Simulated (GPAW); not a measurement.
Planning a run of GPAW 26.7.0 on Mg2Ge (Fm-3m). The input:

```python
import json
import numpy as np
from gpaw.mpi import world
from gpaw.response.g0w0 import G0W0

gw = G0W0('full.gpw',
    filename='gw',
    kpts=[0, 5],
    bands=(10, 14),
    ecut=96,
    nbands=138,
    integrate_gamma='WS',
    ppa=True)
gw.calculate()
res = {mode: {k: v for k, v in r.items() if k != 'sigma_eskwn'}
       for mode, r in gw.all_results.items()}

if world.rank == 0:
    with open('result.json', 'w') as f:
        json.dump(res, f, default=lambda x: x.tolist())
```

The database entry behind the starting cell differs from later determinations by our own check (0.1 to 0.3 % short, probably kX units), so it need not match the best structure at ambient conditions.

```sh
mpirun -n 4 gpaw python run.py
```

The stored states that it reads are on a 4×4×4 mesh. The structure is cubic, space group Fm-3m (No. 225). Conventional cell: a = 6.378 Å, b = 6.378 Å, c = 6.378 Å, α = 90.00°, β = 90.00°, γ = 90.00°. Nearest to Mg lie 4 Ge at 2.76 Å. Nearest to Ge lie 8 Mg at 2.76 Å. Farther neighbours are not listed.

Q: Estimate wall time and host memory on 4 MPI ranks of Arm Neoverse V1, shared host.

It took 37 s; on shared hardware allow 19 s to 74 s. Peak host memory was 1.2 GiB.

The screening grows as filled bands × empty bands × pairs of k points, times the square of the screening basis for the matrix.

[Paths, hosts, dates, memory and timing lines, banners, echoed tables and standing remarks are left out of the program output.]

[Logs are printed without paths, hosts, clocks, repeated set-up lines and the standing remarks that a program may print on its own settings, such as how far it seeks lower states.]

[Runs of the session that timed out or met a known fault of the program may be left out.]

[Hosts, paths, dates, database ids (printed as entryN), source tags and the programs' standing remarks are cut or masked in the printed files.]
